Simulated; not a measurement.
## VBiO4 (I4_1/a): G0W0 on DFT+U starts

Aim: G0W0 for VBiO4 (I4_1/a) as the U on V d of the start is raised.

Method: G0W0 on a series of starts, plane waves, PAW.

## 1. Set-up

Symmetry: I4_1/a, No. 88, tetragonal system. Conventional cell: a = 5.122 Å, b = 5.122 Å, c = 11.592 Å, α = 90.00°, β = 90.00°, γ = 90.00°. Nearest to V lie 4 O at 1.73 Å. Nearest to Bi lie 8 O at 2.42 to 2.47 Å. Nearest to O lie 1 V at 1.73 Å and 2 Bi at 2.42 to 2.47 Å. Farther neighbours and most contacts between anions are not listed.

The cell and positions are those that the Materials Project relaxed with its own functionals (PBE, PBE+U or r2SCAN), kept fixed. Spin-orbit coupling is left out unless a step names it.

## 2. Start PBE

G0W0 replaces the xc potential by the self-energy, built once from these orbitals. Only a window of levels is corrected, while the sums run over the empty bands that the input names. This step takes PAW set soft_1 files.

This step: G0W0 on PBE, plane waves, PAW; PAW set soft_1.

Input file input.yaml:

```yaml
crystal:
  lattice:
    - [-2.56105292, 2.56105292, 5.7960647]
    - [2.56105292, -2.56105292, 5.7960647]
    - [2.56105292, 2.56105292, -5.7960647]
  atoms:
    - { symbol: V, position: [0.5, 0.5, 0.0] }
    - { symbol: V, position: [0.25, 0.75, 0.5] }
    - { symbol: Bi, position: [0.0, 0.0, 0.0] }
    - { symbol: Bi, position: [0.75, 0.25, 0.5] }
    - { symbol: O, position: [0.17085109, 0.56190276, 0.89100626] }
    - { symbol: O, position: [0.31190276, 0.9208965, 0.89105167] }
    - { symbol: O, position: [0.02984483, 0.42085109, 0.10894833] }
    - { symbol: O, position: [0.6708965, 0.27984483, 0.10899374] }
    - { symbol: O, position: [0.0791035, 0.97015517, 0.39100626] }
    - { symbol: O, position: [0.72015517, 0.82914891, 0.39105167] }
    - { symbol: O, position: [0.57914891, 0.68809724, 0.60899374] }
    - { symbol: O, position: [0.43809724, 0.3291035, 0.60894833] }
kpoints:
  mp_grid: { grid: [4, 4, 4] }
hamiltonian:
  xc: pbe
  pseudopotentials: { kind: paw, paw: { folder: soft_1 } }
scf:
  occupations: { method: fixed }
gw:
  n_empty_bands: 634
  ecut_chi: 150.0
  qp_bands: [v4, c4]
  qp_kpoints: band_edges
  screening: { model: contour_deformation }
```

Started as:

```bash
dft run input.yaml --threads 3 --pin off --max-ram 92160MiB --backend cuda --events-out ev --progress --plain --runs-dir out --devices 1 --max-vram 13GiB
```

Numbers of over 12 decimals in the logs are rounded to 6 here.

What it wrote:

```text
GPUs: using 1 of 1 available (devices: 1).
Engine: dft, x86_64-unknown-linux-gnu
Pseudopotentials: kind: paw
Pseudopotential: V, paw, valence charge 13, recommended cutoff 420 eV (normal), soft_1/V.paw
Pseudopotential: Bi, paw, valence charge 15, recommended cutoff 420 eV (normal), soft_1/Bi.paw
Pseudopotential: O, paw, valence charge 6, recommended cutoff 420 eV (normal), soft_1/O.paw
Functional definition: PBE
  parameter kappa = 0.804
  parameter beta = 0.066725
  exchange = pbe_x(kappa = kappa, mu = beta*pi^2/3)
  correlation = pbe_c(beta = beta)
device memory: the entry about to start is reckoned to put 4.2 GiB on a device that reports 46.8 GiB free (of which the cap on the GPU budget leaves the run 13.0 GiB)
GPU FFT provider: cuFFT
GPU libraries: cuBLAS 13.8.2, cuFFT 12.4.0, cuSOLVER 12.3.4
Crystal: 12 atoms, lattice volume = 152.065 Å³
Basis set: ecut = 420 eV, 2995 PW (Γ)
Bands: 64, of which v1, the nominal top of the filled ones, is band 52 counted from 1 (51 counted from 0)
Symmetry: 8 space group operations
Space group: I41/a (ITA 88), of the structure as read, at distance tolerance 5.3e-5 Å
k-points: 14 of 64
Non-local potential: V, projectors of the file, l = 0: 3, l = 1: 2, l = 2: 3, l = 3: 1
Non-local potential: Bi, projectors of the file, l = 0: 2, l = 1: 2, l = 2: 2, l = 3: 1
Non-local potential: O, projectors of the file, l = 0: 2, l = 1: 2, l = 2: 1
PAW form: soft (Blöchl's): semilocal exchange-correlation on the pseudo side does not see the compensation charge
PAW one-centre angular grid: V, 590 points (default); XC on 64 Gauss nodes
PAW one-centre angular grid: Bi, 590 points (default); XC on 64 Gauss nodes
PAW one-centre angular grid: O, 110 points (default); XC on 64 Gauss nodes
Initial density: superposition of atomic densities (chi_scale 0.1, normalization cell, long waves kept (reshape's long-wave potential 0.01 eV rms))
Initial wavefunctions: pseudopotential atomic-orbital guess
GPU buffer pool allocated for 110592 grid points (all kernels)
GPU transforms: local potential and band sums: pruned to the plane-wave sphere, on 45×45×45
Functional: x = pbe(κ = 0.804, μ = 0.219515), c = pbe(β = 0.066725)
SCF iter   1: F=—  HF=-35169.242722 eV  |F-HF|=—  |Δ(HF+E_count)|=         —  Δρ=7.90e-2  dr2=1.66e1  ethr=3.10e-3  ⟨swp⟩=4.0  Hψ=2631  notcnv=0  defer=110
preconditioner: auto → Resta (q_TF=auto, 2.561 Å⁻¹)  ε∞=5.5  [insulator: Δε(μ)=1.398 eV  Ē_g=13.342 eV  n_scr=36 (ndim 8)  ℏωp=28.2 eV  f_vac=0.000  ε∞_Penn≈5.5]
SCF iter   2: F=—  HF=-35167.738403 eV  |F-HF|=—  |Δ(HF+E_count)|=    1.50e0  Δρ=7.33e-2  dr2=8.02e0  ethr=3.10e-3  ⟨swp⟩=3.0  Hψ=2186  notcnv=0  defer=122
SCF iter   3: F=—  HF=-35166.701474 eV  |F-HF|=—  |Δ(HF+E_count)|=    1.04e0  Δρ=3.51e-2  dr2=2.36e0  ethr=3.10e-3  ⟨swp⟩=2.8  Hψ=1697  notcnv=0  defer=125
SCF iter   4: F=—  HF=-35166.499087 eV  |F-HF|=—  |Δ(HF+E_count)|=   2.02e-1  Δρ=1.47e-2  dr2=4.10e-1  ethr=2.27e-3  ⟨swp⟩=2.0  Hψ=1052  notcnv=0  defer=136
SCF iter   5: F=—  HF=-35166.488908 eV  |F-HF|=—  |Δ(HF+E_count)|=   1.02e-2  Δρ=4.23e-3  dr2=2.98e-2  ethr=3.94e-4  ⟨swp⟩=2.0  Hψ=1136  notcnv=0  defer=138
SCF iter   6: F=—  HF=-35166.497843 eV  |F-HF|=—  |Δ(HF+E_count)|=   8.93e-3  Δρ=7.49e-4  dr2=1.18e-3  ethr=2.87e-5  ⟨swp⟩=2.0  Hψ=1161  notcnv=0  defer=140
SCF iter   7: F=—  HF=-35166.499102 eV  |F-HF|=—  |Δ(HF+E_count)|=   1.26e-3  Δρ=2.31e-4  dr2=1.13e-4  ethr=1.14e-6  ⟨swp⟩=2.0  Hψ=1267  notcnv=0  defer=139
SCF iter   8: F=—  HF=-35166.499149 eV  |F-HF|=—  |Δ(HF+E_count)|=   4.67e-5  Δρ=7.53e-5  dr2=1.08e-5  ethr=1.08e-7  ⟨swp⟩=2.0  Hψ=1155  notcnv=0  defer=100
SCF iter   9: F=—  HF=-35166.499152 eV  |F-HF|=—  |Δ(HF+E_count)|=   3.15e-6  Δρ=1.63e-5  dr2=4.92e-7  ethr=1.03e-8  ⟨swp⟩=2.1  Hψ=1126  notcnv=0  defer=95
SCF iter  10: F=-35166.499152 eV  HF=-35166.499152 eV  |F-HF|=1.86e-8  |Δ(HF+E_count)|=   2.33e-7  Δρ=4.03e-6  dr2=2.95e-8  ethr=9.62e-11  ⟨swp⟩=9.2  Hψ=3044  notcnv=0
SCF 1 converged in 10 iterations: F = -35166.499152 eV  dr2 = 2.95e-8
[...]
device memory: the entry about to start is reckoned to put 5.3 GiB (of the 5.3 GiB reckoned in all, the device holds 0.1 GiB already) on a device that reports 43.3 GiB free (of which the cap on the GPU budget leaves the run 12.9 GiB)
NSCF: frozen V_eff on 14 k-points
[...]
device memory: the entry about to start is reckoned to put 6.1 GiB on a device that reports 48.2 GiB free (of which the cap on the GPU budget leaves the run 13.0 GiB)
NSCF: frozen V_eff on 14 k-points
G₀W₀ screening: q 1/14
[... further progress lines ...]
device memory: the entry about to start is reckoned to put 1.3 GiB on a device that reports 27.2 GiB free (of which the cap on the GPU budget leaves the run 13.0 GiB)
NSCF: frozen V_eff on 1 k-points
device memory: the entry about to start is reckoned to put 1.3 GiB on a device that reports 27.2 GiB free (of which the cap on the GPU budget leaves the run 13.0 GiB)
NSCF: frozen V_eff on 1 k-points
SCF converged after 10 iterations
Free energy (F): -35166.499152 eV
Harris-Foulkes:  -35166.499152 eV  (|F-HF|=1.86e-8)
Internal energy: -35166.499152 eV  (E = F + TS)
E sigma→0 (E₀):  -35166.499152 eV
Fermi energy:    8.798492 eV
--- Per-component energies (eV) ---
  E_band       = -668.444450
  E_kinetic    = 2434.352175
  E_local      = -7668.920680  (includes V_loc(G=0)·N_el)
  E_nonlocal   = 1393.957771
  E_hartree    = 2898.160599
  E_xc         = -1109.836961
  E_vxc        = -1287.635002  (∫ρ·V_xc dr)
  E_paw        = -24863.627770  (= ΣΔE_a)
  E_vpaw       = -1336.521285  (= ΣTr[D̂ρ^β])
  E_aug_tail   = 0.008582  (compensation charges beyond the density's cutoff)
  E_ewald      = -8250.592868
  E_smearing   = -0.000000  (= −TS)
  E_closure    = -0.000000  (closes the sum)
  Σ components = -35166.499152   (vs F -35166.499152, Δ=0.00e0)
--- Band table (eV; the first three rows and the last of 14) ---
  k-point 0: bands = [... 48 lower, 7.8973, 8.1675, 8.1675, 8.3826, 11.2350, 11.6956, 11.9455, 12.2137, ... 8 higher]
  k-point 1: bands = [... 48 lower, 7.7335, 7.8526, 8.2473, 8.7475, 11.4027, 11.4819, 11.5959, 11.9156, ... 8 higher]
  k-point 2: bands = [... 48 lower, 7.9235, 7.9235, 8.5614, 8.5614, 11.6199, 11.6199, 11.8655, 11.8655, ... 8 higher]
  k-point 13: bands = [... 48 lower, 7.8879, 7.8879, 8.1049, 8.1049, 11.7739, 11.7739, 11.8534, 11.8534, ... 8 higher]
--- G₀W₀: contour deformation, 7 samples at zero and on the imaginary axis and 1 off it, 64 q-points, 634 empty bands' worth ---
  eigenvalues of the whole cell's RPA ε∞ on this k-mesh (on a slab, of 1 + 4πα/V) = 6.0607, 7.2644, 7.2644; static W/v taken at q = 0 is 0.144319
  bands read: the sum over 686 bands ends inside a degenerate multiplet in 1 slot, whose members it reads at an even weight; the widest, k=0: bands 686 to 687 (counted from 1) at 1/2 each
  gw.qp_kpoints: band_edges: 14 of 14 stored k-points solved, in 1 pass; an edge of the gap read off the rows below is read off those points alone
    ik  band        ε_KS         Σx   Σc(E_QP)       V_xc       Z   E_QP_lin       E_QP  E_QP is
     0    49      7.8973   -23.7982     3.1590   -20.3640  0.7206     7.6205     7.6221  root
     0    50      8.1675   -25.6311     4.7052   -20.5799  0.7058     7.8188     7.8215  root
     0    51      8.1675   -25.6311     4.7052   -20.5799  0.7058     7.8188     7.8215  root
     0    52      8.3826   -25.8368     4.1897   -21.3616  0.7180     8.0955     8.0971  root
     0    53     11.2350   -15.9519    -6.0089   -23.0568  0.7186    12.3573    12.3309  root
     0    54     11.6956   -16.6054    -6.0226   -23.7569  0.7124    12.8552    12.8245  root
     0    55     11.9455   -17.2094    -6.5317   -24.8968  0.6806    13.1495    13.1011  root
     0    56     12.2137   -17.4396    -6.4186   -24.9346  0.6792    13.3402    13.2900  root
     1    49      7.7335   -25.2343     4.7345   -20.1320  0.7003     7.3624     7.3658  root
     1    50      7.8526   -25.5543     4.8049   -20.3896  0.7016     7.4897     7.4929  root
     1    51      8.2473   -25.8204     4.6425   -20.8574  0.7073     7.9245     7.9267  root
     1    52      8.7475   -24.1864     2.8997   -21.0594  0.7328     8.5193     8.5201  root
     1    53     11.4027   -15.8116    -5.9610   -22.8357  0.7199    12.4914    12.4658  root
     1    54     11.4819   -16.6560    -5.9364   -23.6584  0.7059    12.5771    12.5480  root
[...]
13    52      8.1049   -25.6322     4.6697   -20.6261  0.7040     7.7659     7.7685  root
    13    53     11.7739   -17.0069    -6.3915   -24.5359  0.6903    12.9524    12.9114  root
    13    54     11.7739   -17.0069    -6.3915   -24.5359  0.6903    12.9524    12.9114  root
    13    55     11.8534   -16.8140    -6.2943   -24.2603  0.6989    13.0425    13.0054  root
    13    56     11.8534   -16.8140    -6.2943   -24.2603  0.6989    13.0425    13.0054  root
```

The job ended after 82 s (1 × NVIDIA H100 80GB HBM3 (shared by 6 runs) with 3 threads of AMD EPYC 7R13 (Zen 3), shared host; peak memory 2.6 GiB; 2.4 min of CPU time).

In the SCF lines HF is the Harris–Foulkes energy and dr2 the Hartree energy of the density residual, in eV; the loop may stop once dr2 is under the threshold and the program's other checks hold. Hψ counts applications of the Hamiltonian.

Numbers from this step:

```
bands summed                                 : 686
RPA ε∞ on this mesh (eigenvalues)            : 6.061, 7.264, 7.264
plane waves in the screening matrix          : 615
q-points in the mesh                         : 64
G0W0 gap on the mesh                         : 3.532 eV
k of the valence top                         : 0, 0.25, 0.25
k of the conduction bottom                   : 0, -0.5, 0
starting gap on the mesh                     : 2.217 eV
Z at the valence top                         : 0.7335
Z at the conduction bottom                   : 0.7155
least direct G0W0 gap on the computed points : 3.534 eV
```

The gap on the mesh goes from 2.22 eV to 3.53 eV, a correction of +1.32 eV. Between the two edge states, bare exchange in place of the xc potential would open the gap by 10.53 eV, and correlation takes back 9.22 eV.

## 3. Start PBE+U(V-d,2)

A Hubbard term shifts the chosen shell in the start, and with it the screening and the orbitals.

This step: G0W0 on PBE+U, plane waves, PAW; PAW set soft_1.

Changes to input.yaml since step 2:

```diff
@@ -22,2 +22,5 @@
   xc: pbe
+  hubbard:
+    projectors: ortho-atomic
+    sites: [{ species: V, l: d, u_eff: 2.0 }]
   pseudopotentials: { kind: paw, paw: { folder: soft_1 } }
```

What it wrote:

```text
GPUs: using 1 of 1 available (devices: 1).
[...]
GPU FFT provider: cuFFT
GPU libraries: cuBLAS 13.8.2, cuFFT 12.4.0, cuSOLVER 12.3.4
Crystal: 12 atoms, lattice volume = 152.065 Å³
Basis set: ecut = 420 eV, 2995 PW (Γ)
Bands: 64, of which v1, the nominal top of the filled ones, is band 52 counted from 1 (51 counted from 0)
[... 1 set-up line left out ...]
[...]
k-points: 14 of 64
[...]
GPU buffer pool allocated for 110592 grid points (all kernels)
[...]
SCF iter   1: F=—  HF=-35164.446919 eV  |F-HF|=—  |Δ(HF+E_count)|=         —  Δρ=6.99e-2  dr2=1.22e1  ethr=3.10e-3  ⟨swp⟩=4.0  Hψ=2635  notcnv=0  defer=110
[...]
SCF iter  11: F=-35162.154700 eV  HF=-35162.154700 eV  |F-HF|=1.33e-9  |Δ(HF+E_count)|=   9.17e-9  Δρ=1.39e-6  dr2=2.71e-9  ethr=9.62e-11  ⟨swp⟩=8.2  Hψ=2939  notcnv=0
SCF 1 converged in 11 iterations: F = -35162.154700 eV  dr2 = 2.71e-9
[...]
Occupation matrices written to <dir>
[...]
0    49      7.9543   -23.7820     3.1319   -20.3225  0.7228     7.6246     7.6267  root
     0    50      8.2016   -25.6483     4.7173   -20.5666  0.7074     7.8342     7.8371  root
     0    51      8.2016   -25.6483     4.7173   -20.5666  0.7074     7.8342     7.8371  root
     0    52      8.4151   -25.8527     4.2029   -21.3518  0.7193     8.1153     8.1170  root
     0    53     11.3259   -15.8873    -6.0441   -22.8511  0.7181    12.2632    12.2456  root
     0    54     11.7784   -16.5258    -6.0431   -23.5304  0.7125    12.7607    12.7398  root
     0    55     12.0505   -17.1156    -6.5700   -24.6658  0.6804    13.0621    13.0307  root
     0    56     12.2925   -17.3307    -6.4639   -24.7308  0.6799    13.2618    13.2287  root
[...]
13    53     11.8714   -16.9018    -6.4350   -24.3003  0.6903    12.8620    12.8350  root
    13    54     11.8714   -16.9018    -6.4350   -24.3003  0.6903    12.8620    12.8350  root
    13    55     11.9237   -16.7321    -6.3229   -24.0509  0.6990    12.9452    12.9195  root
    13    56     11.9237   -16.7321    -6.3229   -24.0509  0.6990    12.9452    12.9195  root
[key lines of the parts left out:]
SCF converged after 11 iterations
Free energy (F): -35162.154700 eV
Fermi energy:    8.835479 eV
```

The job ended after 2 min (1 × NVIDIA H100 80GB HBM3 (shared by 6 runs) with 3 threads; peak memory 2.7 GiB).

This step gave:

| Property | Result |
| --- | --- |
| bands summed | 686 |
| RPA ε∞ on this mesh (eigenvalues) | 5.999, 7.130, 7.130 |
| plane waves in the screening matrix | 615 |
| q-points in the mesh | 64 |
| G0W0 gap on the mesh | 3.424 eV |
| k of the valence top | 0, 0.25, 0.25 |
| k of the conduction bottom | 0.25, -0.25, 0.25 |
| starting gap on the mesh | 2.286 eV |
| Z at the valence top | 0.7349 |
| Z at the conduction bottom | 0.7152 |
| least direct G0W0 gap on the computed points | 3.424 eV |

Against the run with 4×4×4 mesh, 634 empty bands, screening to 150 eV, PAW set soft_1 files on PBE, the gap moves by −0.11 eV, while the start moved by +0.07 eV.

## 4. Start PBE+U(V-d,6)

Changes to input.yaml since step 3:

```diff
@@ -24,3 +24,3 @@
     projectors: ortho-atomic
-    sites: [{ species: V, l: d, u_eff: 2.0 }]
+    sites: [{ species: V, l: d, u_eff: 6.0 }]
   pseudopotentials: { kind: paw, paw: { folder: soft_1 } }
```

What it wrote:

```text
GPUs: using 1 of 1 available (devices: 1).
[...]
GPU FFT provider: cuFFT
GPU libraries: cuBLAS 13.8.2, cuFFT 12.4.0, cuSOLVER 12.3.4
Crystal: 12 atoms, lattice volume = 152.065 Å³
Basis set: ecut = 420 eV, 2995 PW (Γ)
Bands: 64, of which v1, the nominal top of the filled ones, is band 52 counted from 1 (51 counted from 0)
[... 1 set-up line left out ...]
[...]
k-points: 14 of 64
[...]
0    56     12.5159   -17.0115    -6.6278   -24.2027  0.6816    13.0885    13.0792  root
[...]
13    53     12.1084   -16.5144    -6.4190   -23.5508  0.6996    12.7342    12.7257  root
    13    54     12.1084   -16.5144    -6.4190   -23.5508  0.6996    12.7342    12.7257  root
    13    55     12.1430   -16.5874    -6.5736   -23.6763  0.6905    12.6648    12.6582  root
    13    56     12.1430   -16.5874    -6.5736   -23.6763  0.6905    12.6648    12.6582  root
[key lines of the parts left out:]
SCF converged after 10 iterations
Free energy (F): -35153.599177 eV
Fermi energy:    8.915192 eV
```

Elapsed: 1.9 min, on 1 × NVIDIA H100 80GB HBM3 (shared by 6 runs) with 3 threads; peak memory 2.7 GiB.

This step gave:

| Quantity | Value |
| --- | --- |
| bands summed | 686 |
| RPA ε∞ on this mesh (eigenvalues) | 5.860, 6.818, 6.818 |
| plane waves in the screening matrix | 615 |
| G0W0 gap on the mesh | 3.190 eV |
| k of the valence top | 0.25, -0.25, 0.25 |
| k of the conduction bottom | 0.25, -0.25, 0.25 |
| starting gap on the mesh | 2.498 eV |
| least direct G0W0 gap on the computed points | 3.190 eV |

Against the run with 4×4×4 mesh, 634 empty bands, screening to 150 eV, PAW set soft_1 files on PBE+U(V-d,2), the gap moves by −0.23 eV, while the start moved by +0.21 eV.

## 5. Start PBE+U(V-d,8)

Changes to input.yaml since step 4:

```diff
@@ -24,3 +24,3 @@
     projectors: ortho-atomic
-    sites: [{ species: V, l: d, u_eff: 6.0 }]
+    sites: [{ species: V, l: d, u_eff: 8.0 }]
   pseudopotentials: { kind: paw, paw: { folder: soft_1 } }
```

What it wrote:

```text
GPUs: using 1 of 1 available (devices: 1).
[...]
GPU FFT provider: cuFFT
GPU libraries: cuBLAS 13.8.2, cuFFT 12.4.0, cuSOLVER 12.3.4
Crystal: 12 atoms, lattice volume = 152.065 Å³
Basis set: ecut = 420 eV, 2995 PW (Γ)
Bands: 64, of which v1, the nominal top of the filled ones, is band 52 counted from 1 (51 counted from 0)
[... 1 set-up line left out ...]
[...]
k-points: 14 of 64
[...]
0    56     12.6886   -16.7675    -6.7644   -23.8361  0.6826    12.9952    12.9928  root
[...]
13    53     12.2416   -16.3536    -6.4771   -23.2106  0.7005    12.6245    12.6214  root
    13    54     12.2416   -16.3536    -6.4771   -23.2106  0.7005    12.6245    12.6214  root
    13    55     12.3480   -16.3536    -6.6953   -23.2632  0.6907    12.5634    12.5623  root
    13    56     12.3480   -16.3536    -6.6953   -23.2632  0.6907    12.5634    12.5623  root
[key lines of the parts left out:]
SCF converged after 10 iterations
Free energy (F): -35149.403290 eV
Fermi energy:    8.958055 eV
```

It took 2.5 min on 1 × NVIDIA H100 80GB HBM3 (shared by 6 runs) with 3 threads; peak memory 2.6 GiB; 4.2 min of CPU time.

Numbers from this step:

```yaml
bands_summed: 686
rpa_eps_infinity_on_this_mesh_eigenvalues: 5.783, 6.639, 6.639
plane_waves_in_the_screening_matrix: 615
g0w0_gap_on_the_mesh: 3.074 eV
k_of_the_valence_top: 0.25, -0.25, 0.25
k_of_the_conduction_bottom: 0, -0.5, 0
starting_gap_on_the_mesh: 2.668 eV
least_direct_g0w0_gap_on_the_computed_points: 3.075 eV
```

Against the run with 4×4×4 mesh, 634 empty bands, screening to 150 eV, PAW set soft_1 files on PBE+U(V-d,6), the gap moves by −0.12 eV, while the start moved by +0.17 eV.

## 6. The series

All with 4×4×4 mesh, 634 empty bands, screening to 150 eV, PAW set soft_1 files. Times are wall times on 1 × NVIDIA H100 80GB HBM3 (shared by 6 runs) with 3 threads of AMD EPYC 7R13 (Zen 3), shared host, good to a factor of about two.

```tsv
U on V d (eV)	starting gap (eV)	G0W0 gap (eV)	shift (eV)	mean RPA ε∞	time
0	2.22	3.53	+1.32	6.86	82 s
2	2.29	3.42	+1.14	6.75	2 min
6	2.50	3.19	+0.69	6.50	1.9 min
8	2.67	3.07	+0.41	6.35	2.5 min
```

## 7. What came out

```json
{
 "PBE": "start 2.22 eV, G0W0 3.53 eV",
 "PBE+U(V-d,2)": "start 2.29 eV, G0W0 3.42 eV",
 "PBE+U(V-d,6)": "start 2.50 eV, G0W0 3.19 eV",
 "PBE+U(V-d,8)": "start 2.67 eV, G0W0 3.07 eV",
 "known limits": "not at the basis limit; no spin polarisation; d states lean on the start; no spin-orbit coupling"
}
```

From 0 to 8 eV the starting gap changes by +0.45 eV and the G0W0 gap by −0.46 eV, while the mean ε∞ goes from 6.86 to 6.35. The correction stays positive over the whole series, so no start here reproduces itself. Bands and cutoff are finite, so the gap is not at the basis limit. The miss can reach some tenths of an eV and take either sign; the mesh is an error of its own. Where an edge is built on 6p states of lead, bismuth or thallium, scalar-relativistic gaps usually stand too wide, by a few tenths to over one eV. The runs have no spin polarisation. For a closed low-spin shell that is the natural state; where a d or f shell is open it is a constraint, and the gap is then not the crystal's own. With d states at the gap, one-shot GW leans hard on its start. The many-body steps are scalar-relativistic: spin-orbit coupling is not in them.

[Paths, hosts, dates, memory and timing lines, banners, echoed tables and standing remarks are left out of the program output.]

[Logs are printed without paths, hosts, clocks, repeated set-up lines and the standing remarks that a program may print on its own settings, such as how far it seeks lower states.]

[Runs of the session that timed out or met a known fault of the program may be left out.]

[Cells called generated may have been cut or substituted from an entry of the Crystallography Open Database or the Materials Project.]

[Hosts, paths, dates, database ids (printed as entryN), source tags and the programs' standing remarks are cut or masked in the printed files.]
